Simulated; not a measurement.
# Preparing SrAl2S4 (Cccm) as a host crystal

Aim: the runs on the perfect crystal SrAl2S4 (Cccm) that a defect calculation needs first.

Calculated with an electronic-structure code; plane-wave PAW DFT, PBEsol; single point of the host's primitive cell on a dense mesh, in the first sound run; inputs show where later runs differ.

### 1. The starting structure

It takes space group Cccm (No. 66, orthorhombic). The conventional cell has a = 5.917 Å, b = 10.367 Å, c = 10.415 Å, α = 90.00°, β = 90.00°, γ = 90.00°. Nearest to Sr lie 8 S at 3.07 to 3.11 Å. Al has 4 S at 2.25 to 2.29 Å nearest. S has 2 Al at 2.25 to 2.29 Å and 2 Sr at 3.07 Å nearest. S has 2 Al at 2.27 Å and 2 Sr at 3.11 Å nearest. Farther neighbours and most contacts between anions are not listed.

### 2. Primitive cell on a dense mesh

A dense mesh gives the host's converged energy, against which the supercell's sampling is tested.

Input file dense/input.yaml:

```yaml
crystal:
  lattice:
    - [2.9585428158, -5.1834085452, 0.0]
    - [2.9585428158, 5.1834085452, 0.0]
    - [0.0, 0.0, 10.4147745214]
  atoms:
    - { symbol: Sr, position: [0.5, 0.5, 0.25] }
    - { symbol: Sr, position: [0.5, 0.5, 0.75] }
    - { symbol: Al, position: [0.7627812155, 0.2396273629, 0.0] }
    - { symbol: Al, position: [0.2372187845, 0.7603726371, 0.0] }
    - { symbol: Al, position: [0.7603726371, 0.2372187845, 0.5] }
    - { symbol: Al, position: [0.2396273629, 0.7627812155, 0.5] }
    - { symbol: S, position: [0.3527276936, 0.1821343324, 0.0] }
    - { symbol: S, position: [0.6472723064, 0.8178656676, 0.0] }
    - { symbol: S, position: [0.8178656676, 0.6472723064, 0.5] }
    - { symbol: S, position: [0.1821343324, 0.3527276936, 0.5] }
    - { symbol: S, position: [0.5, 0.0, 0.3348619159] }
    - { symbol: S, position: [0.0, 0.5, 0.1651380841] }
    - { symbol: S, position: [0.5, 0.0, 0.6651380841] }
    - { symbol: S, position: [0.0, 0.5, 0.8348619159] }
basis:
  ecutwfc: 420
  xc_grid: 2
hamiltonian:
  xc: pbesol
kpoints:
  mp_grid: { grid: [6, 6, 3] }
scf:
  occupations: { method: fermi_dirac, width: 0.01 }
  max_iter: 80
```

Started as:

```
$ dft run input.yaml --threads 4 --pin off --max-ram 7536MiB --backend cpu --events-out ev --progress --plain --runs-dir out
```

Numbers of over 12 decimals in the logs are rounded to 6 here.

Output:

```text
Engine: dft, x86_64-unknown-linux-gnu
Pseudopotentials: kind: paw
Pseudopotential: Sr, paw, valence charge 10, recommended cutoff 420 eV (normal), Sr.paw
Pseudopotential: Al, paw, valence charge 3, recommended cutoff 420 eV (normal), Al.paw
Pseudopotential: S, paw, valence charge 6, recommended cutoff 420 eV (normal), S.paw
Functional definition: PBEsol
  exchange = pbesol_x
  correlation = pbesol_c
Crystal: 14 atoms, lattice volume = 319.428 Å³
Basis set: ecut = 420 eV, 6223 PW (Γ), exchange–correlation on 80×80×144 points (8 copies of the dense FFT grid, shifted against one another)
Bands: 54, of which v1, the nominal top of the filled ones, is band 40 counted from 1 (39 counted from 0)
Symmetry: 8 space group operations
Space group: Cccm (ITA 66), of the structure as read, at distance tolerance 6.8e-5 Å
k-points: 26 of 108
Non-local potential: Sr, projectors of the file, l = 0: 3, l = 1: 2, l = 2: 2
Non-local potential: Al, projectors of the file, l = 0: 2, l = 1: 2, l = 2: 1
Non-local potential: S, projectors of the file, l = 0: 2, l = 1: 2, l = 2: 2
PAW form: soft (Blöchl's): semilocal exchange-correlation on the pseudo side does not see the compensation charge
PAW frozen core: Sr, regenerated for the run's functional, and the local potential with it (the file was generated under x = pbe(κ = 0.804, μ = 0.219515), c = pbe(β = 0.066725))
PAW frozen core: Al, regenerated for the run's functional, and the local potential with it (the file was generated under x = pbe(κ = 0.804, μ = 0.219515), c = pbe(β = 0.066725))
PAW frozen core: S, regenerated for the run's functional, and the local potential with it (the file was generated under x = pbe(κ = 0.804, μ = 0.219515), c = pbe(β = 0.066725))
PAW one-centre angular grid: Sr, 110 points (default); XC on 64 Gauss nodes
PAW one-centre angular grid: Al, 110 points (default); XC on 64 Gauss nodes
PAW one-centre angular grid: S, 110 points (default); XC on 64 Gauss nodes
Initial density: superposition of atomic densities (neutral atoms: chi_scale 0, normalization atom), corrected by the library's trained network
Initial wavefunctions: pseudopotential atomic-orbital guess
Functional: x = pbesol(κ = 0.804, μ = 0.123457), c = pbesol(β = 0.046)
SCF iter   1: F=—  HF=-16182.461737 eV  |F-HF|=—  |Δ(HF+E_count)|=         —  Δρ=3.76e-3  dr2=7.16e-2  ethr=1.77e-3  ⟨swp⟩=10.2  Hψ=8398  notcnv=0  defer=11
preconditioner: auto → Resta (q_TF=auto, 2.166 Å⁻¹)  ε∞=3.5  [insulator: Δε(μ)=3.735 eV  Ē_g=11.366 eV  σ=0.010 eV  W_gap=1.00  n_scr=42 (ndim 8)  ℏωp=18.1 eV  f_vac=0.036  D(μ)=0.00/eV (n_scr^D=0)  ε∞_Penn≈3.5]
SCF iter   2: F=—  HF=-16182.443698 eV  |F-HF|=—  |Δ(HF+E_count)|=   1.80e-2  Δρ=1.49e-3  dr2=1.06e-2  ethr=8.95e-5  ⟨swp⟩=2.9  Hψ=2490  notcnv=0  defer=196
SCF iter   3: F=—  HF=-16182.442494 eV  |F-HF|=—  |Δ(HF+E_count)|=   1.20e-3  Δρ=4.03e-4  dr2=4.67e-4  ethr=1.33e-5  ⟨swp⟩=3.2  Hψ=2200  notcnv=0  defer=66
automatic band count: iteration 3 solves 49 bands in place of 54: the levels show a gap, and the empty bands left out lie too high to hold charge; the band table lists the bands solved (type scf.n_extra_bands for more)
SCF iter   4: F=—  HF=-16182.442638 eV  |F-HF|=—  |Δ(HF+E_count)|=   1.44e-4  Δρ=7.18e-5  dr2=1.89e-5  ethr=5.84e-7  ⟨swp⟩=2.4  Hψ=2088  notcnv=0  defer=66
SCF iter   5: F=—  HF=-16182.442875 eV  |F-HF|=—  |Δ(HF+E_count)|=   2.37e-4  Δρ=1.54e-5  dr2=1.07e-6  ethr=2.36e-8  ⟨swp⟩=2.0  Hψ=2209  notcnv=0  defer=66
SCF iter   6: F=-16182.442878 eV  HF=-16182.442877 eV  |F-HF|=4.25e-7  |Δ(HF+E_count)|=   2.19e-6  Δρ=4.36e-6  dr2=1.33e-7  ethr=3.99e-10  ⟨swp⟩=3.0  Hψ=3356  notcnv=0
SCF 1 converged in 6 iterations: F = -16182.442878 eV  dr2 = 1.33e-7
  greatest PAW one-centre occupation: 0.986 electrons in one spin orbital (limit 2), on the Sr atom at site 1 (counted from 0), in its partial waves of l = 0
SCF converged after 6 iterations
Free energy (F): -16182.442878 eV
Harris-Foulkes:  -16182.442877 eV  (|F-HF|=4.25e-7)
Internal energy: -16182.442878 eV  (E = F + TS)
E sigma→0 (E₀):  -16182.442878 eV
Fermi energy:    6.350985 eV
--- Per-component energies (eV) ---
  E_band       = -245.938948
  E_kinetic    = 1445.857666
  E_local      = -2569.031061  (includes V_loc(G=0)·N_el)
  E_nonlocal   = 675.666796
  E_hartree    = 742.719539
  E_xc         = -1275.422622
  E_vxc        = -1145.816966  (∫ρ·V_xc dr)
  E_paw        = -11781.869128  (= ΣΔE_a)
  E_vpaw       = -138.060221  (= ΣTr[D̂ρ^β])
  E_aug_tail   = 0.000000  (compensation charges beyond the density's cutoff)
  E_ewald      = -3421.204912
  E_core_change = 0.840845  (= ΣΔE_core)
  E_smearing   = -0.000000  (= −TS)
  E_closure    = -0.000000  (closes the sum)
  Σ components = -16182.442878   (vs F -16182.442878, Δ=0.00e0)
```

Run time: 2.7 s. Hardware: 4 threads of Intel Xeon 6975P-C (Granite Rapids), shared host; peak memory 0.97 GiB.

Reading the cycles: dr2 is the Hartree energy of the density residual (eV), the measure of convergence; HF is the Harris–Foulkes estimate of the energy, which meets the free energy F at convergence.

### 3. Self-consistent run

This step: plane-wave PAW DFT, PBEsol; single point of the defect-free supercell, a test of its k-points.

System of this step: SrAl2S4 (Cccm). The cell holds 84 atoms: 12 Sr, 24 Al and 48 S. Cell: a = 15.733 Å, b = 11.937 Å, c = 10.415 Å, α = 90.0°, β = 90.0°, γ = 78.5°.

Input file pristine.sampling/input.yaml:

```yaml
crystal:
  lattice:
    - [11.834171263, 10.3668170904, 0.0]
    - [-5.9170856315, 10.3668170904, 0.0]
    - [0.0, 0.0, 10.4147745214]
  atoms:
    - { symbol: Sr, position: [0.1666666667, 0.3333333333, 0.25] }
    - { symbol: Sr, position: [0.1666666667, 0.8333333333, 0.25] }
    - { symbol: Sr, position: [0.5, 0.0, 0.25] }
    - { symbol: Sr, position: [0.5, 0.5, 0.25] }
    - { symbol: Sr, position: [0.8333333333, 0.1666666667, 0.25] }
    - { symbol: Sr, position: [0.8333333333, 0.6666666667, 0.25] }
    - { symbol: Sr, position: [0.1666666667, 0.3333333333, 0.75] }
    - { symbol: Sr, position: [0.1666666667, 0.8333333333, 0.75] }
    - { symbol: Sr, position: [0.5, 0.0, 0.75] }
    - { symbol: Sr, position: [0.5, 0.5, 0.75] }
    - { symbol: Sr, position: [0.8333333333, 0.1666666667, 0.75] }
    - { symbol: Sr, position: [0.8333333333, 0.6666666667, 0.75] }
    - { symbol: Al, position: [0.0798757877, 0.1585472861, 0.0] }
    - { symbol: Al, position: [0.0798757877, 0.6585472861, 0.0] }
    - { symbol: Al, position: [0.413209121, 0.3252139528, 0.0] }
    - { symbol: Al, position: [0.413209121, 0.8252139528, 0.0] }
    - { symbol: Al, position: [0.7465424543, 0.4918806195, 0.0] }
    - { symbol: Al, position: [0.7465424543, 0.9918806195, 0.0] }
    - { symbol: Al, position: [0.2534575457, 0.0081193805, 0.0] }
    - { symbol: Al, position: [0.2534575457, 0.5081193805, 0.0] }
    - { symbol: Al, position: [0.586790879, 0.1747860472, 0.0] }
    - { symbol: Al, position: [0.586790879, 0.6747860472, 0.0] }
    - { symbol: Al, position: [0.9201242123, 0.3414527139, 0.0] }
    - { symbol: Al, position: [0.9201242123, 0.8414527139, 0.0] }
    - { symbol: Al, position: [0.0790729281, 0.1593501456, 0.5] }
    - { symbol: Al, position: [0.0790729281, 0.6593501456, 0.5] }
    - { symbol: Al, position: [0.4124062615, 0.3260168122, 0.5] }
    - { symbol: Al, position: [0.4124062615, 0.8260168122, 0.5] }
    - { symbol: Al, position: [0.7457395948, 0.4926834789, 0.5] }
    - { symbol: Al, position: [0.7457395948, 0.9926834789, 0.5] }
    - { symbol: Al, position: [0.2542604052, 0.0073165211, 0.5] }
    - { symbol: Al, position: [0.2542604052, 0.5073165211, 0.5] }
    - { symbol: Al, position: [0.5875937385, 0.1739831878, 0.5] }
    - { symbol: Al, position: [0.5875937385, 0.6739831878, 0.5] }
    - { symbol: Al, position: [0.9209270719, 0.3406498544, 0.5] }
    - { symbol: Al, position: [0.9209270719, 0.8406498544, 0.5] }
    - { symbol: S, position: [0.0607114441, 0.3539918753, 0.0] }
    - { symbol: S, position: [0.0607114441, 0.8539918753, 0.0] }
    - { symbol: S, position: [0.3940447775, 0.0206585419, 0.0] }
    - { symbol: S, position: [0.3940447775, 0.5206585419, 0.0] }
    - { symbol: S, position: [0.7273781108, 0.1873252086, 0.0] }
    - { symbol: S, position: [0.7273781108, 0.6873252086, 0.0] }
    - { symbol: S, position: [0.2726218892, 0.3126747914, 0.0] }
    - { symbol: S, position: [0.2726218892, 0.8126747914, 0.0] }
    - { symbol: S, position: [0.6059552225, 0.4793414581, 0.0] }
    - { symbol: S, position: [0.6059552225, 0.9793414581, 0.0] }
    - { symbol: S, position: [0.9392885559, 0.1460081247, 0.0] }
    - { symbol: S, position: [0.9392885559, 0.6460081247, 0.0] }
    - { symbol: S, position: [0.2157574355, 0.1989458839, 0.5] }
    - { symbol: S, position: [0.2157574355, 0.6989458839, 0.5] }
    - { symbol: S, position: [0.5490907688, 0.3656125506, 0.5] }
    - { symbol: S, position: [0.5490907688, 0.8656125506, 0.5] }
    - { symbol: S, position: [0.8824241022, 0.0322792172, 0.5] }
    - { symbol: S, position: [0.8824241022, 0.5322792172, 0.5] }
    - { symbol: S, position: [0.1175758978, 0.4677207828, 0.5] }
    - { symbol: S, position: [0.1175758978, 0.9677207828, 0.5] }
    - { symbol: S, position: [0.4509092312, 0.1343874494, 0.5] }
    - { symbol: S, position: [0.4509092312, 0.6343874494, 0.5] }
    - { symbol: S, position: [0.7842425645, 0.3010541161, 0.5] }
    - { symbol: S, position: [0.7842425645, 0.8010541161, 0.5] }
    - { symbol: S, position: [0.0, 0.25, 0.3348619159] }
    - { symbol: S, position: [0.0, 0.75, 0.3348619159] }
    - { symbol: S, position: [0.3333333333, 0.4166666667, 0.3348619159] }
    - { symbol: S, position: [0.3333333333, 0.9166666667, 0.3348619159] }
    - { symbol: S, position: [0.6666666667, 0.0833333333, 0.3348619159] }
    - { symbol: S, position: [0.6666666667, 0.5833333333, 0.3348619159] }
    - { symbol: S, position: [0.1666666667, 0.0833333333, 0.1651380841] }
    - { symbol: S, position: [0.1666666667, 0.5833333333, 0.1651380841] }
    - { symbol: S, position: [0.5, 0.25, 0.1651380841] }
    - { symbol: S, position: [0.5, 0.75, 0.1651380841] }
    - { symbol: S, position: [0.8333333333, 0.4166666667, 0.1651380841] }
    - { symbol: S, position: [0.8333333333, 0.9166666667, 0.1651380841] }
    - { symbol: S, position: [0.0, 0.25, 0.6651380841] }
    - { symbol: S, position: [0.0, 0.75, 0.6651380841] }
    - { symbol: S, position: [0.3333333333, 0.4166666667, 0.6651380841] }
    - { symbol: S, position: [0.3333333333, 0.9166666667, 0.6651380841] }
    - { symbol: S, position: [0.6666666667, 0.0833333333, 0.6651380841] }
    - { symbol: S, position: [0.6666666667, 0.5833333333, 0.6651380841] }
    - { symbol: S, position: [0.1666666667, 0.0833333333, 0.8348619159] }
    - { symbol: S, position: [0.1666666667, 0.5833333333, 0.8348619159] }
    - { symbol: S, position: [0.5, 0.25, 0.8348619159] }
    - { symbol: S, position: [0.5, 0.75, 0.8348619159] }
    - { symbol: S, position: [0.8333333333, 0.4166666667, 0.8348619159] }
    - { symbol: S, position: [0.8333333333, 0.9166666667, 0.8348619159] }
basis:
  ecutwfc: 420
  xc_grid: 2
hamiltonian:
  xc: pbesol
kpoints:
  mp_grid: { grid: [1, 1, 1] }
scf:
  occupations: { method: fermi_dirac, width: 0.01 }
  max_iter: 80
```

Output:

```text
[...]
Crystal: 84 atoms, lattice volume = 1916.569 Å³
Basis set: ecut = 420 eV, 37457 PW (Γ), exchange–correlation on 216×160×144 points (8 copies of the dense FFT grid, shifted against one another)
Bands: 324, of which v1, the nominal top of the filled ones, is band 240 counted from 1 (239 counted from 0)
Symmetry: 24 space group operations
[...]
k-points: 1
[...]
SCF iter   1: F=—  HF=-97093.624590 eV  |F-HF|=—  |Δ(HF+E_count)|=         —  Δρ=3.37e-3  dr2=3.41e-1  ethr=1.77e-3  ⟨swp⟩=9.0  Hψ=1855  notcnv=0  defer=34
[...]
SCF iter   6: F=-97093.539305 eV  HF=-97093.539305 eV  |F-HF|=3.43e-7  |Δ(HF+E_count)|=   3.35e-6  Δρ=3.00e-6  dr2=2.47e-7  ethr=2.08e-10  ⟨swp⟩=3.0  Hψ=762  notcnv=0
SCF 1 converged in 6 iterations: F = -97093.539305 eV  dr2 = 2.47e-7
[...]
SCF converged after 6 iterations
Free energy (F): -97093.539305 eV
[...]
Internal energy: -97093.539305 eV  (E = F + TS)
E sigma→0 (E₀):  -97093.539305 eV
Fermi energy:    6.341533 eV
[...]
```

It took 4.5 s on 4 threads; peak memory 2 GiB.

Numbers from this step:

```yaml
energy_over_dense_mesh: 0.01331 eV/atom
```

(Part 1 of 3 ends here.)

[Logs are printed without paths, hosts, clocks, repeated set-up lines and the standing remarks that a program may print on its own settings, such as how far it seeks lower states.]

[Hosts, paths, dates, database ids (printed as entryN), source tags and the programs' standing remarks are cut or masked in the printed files.]

[Runs of the host that timed out are not shown.]

[For some hosts the program warned that the k-mesh of the response run may be too coarse for force constants and the static dielectric constant; such warnings are not always shown.]
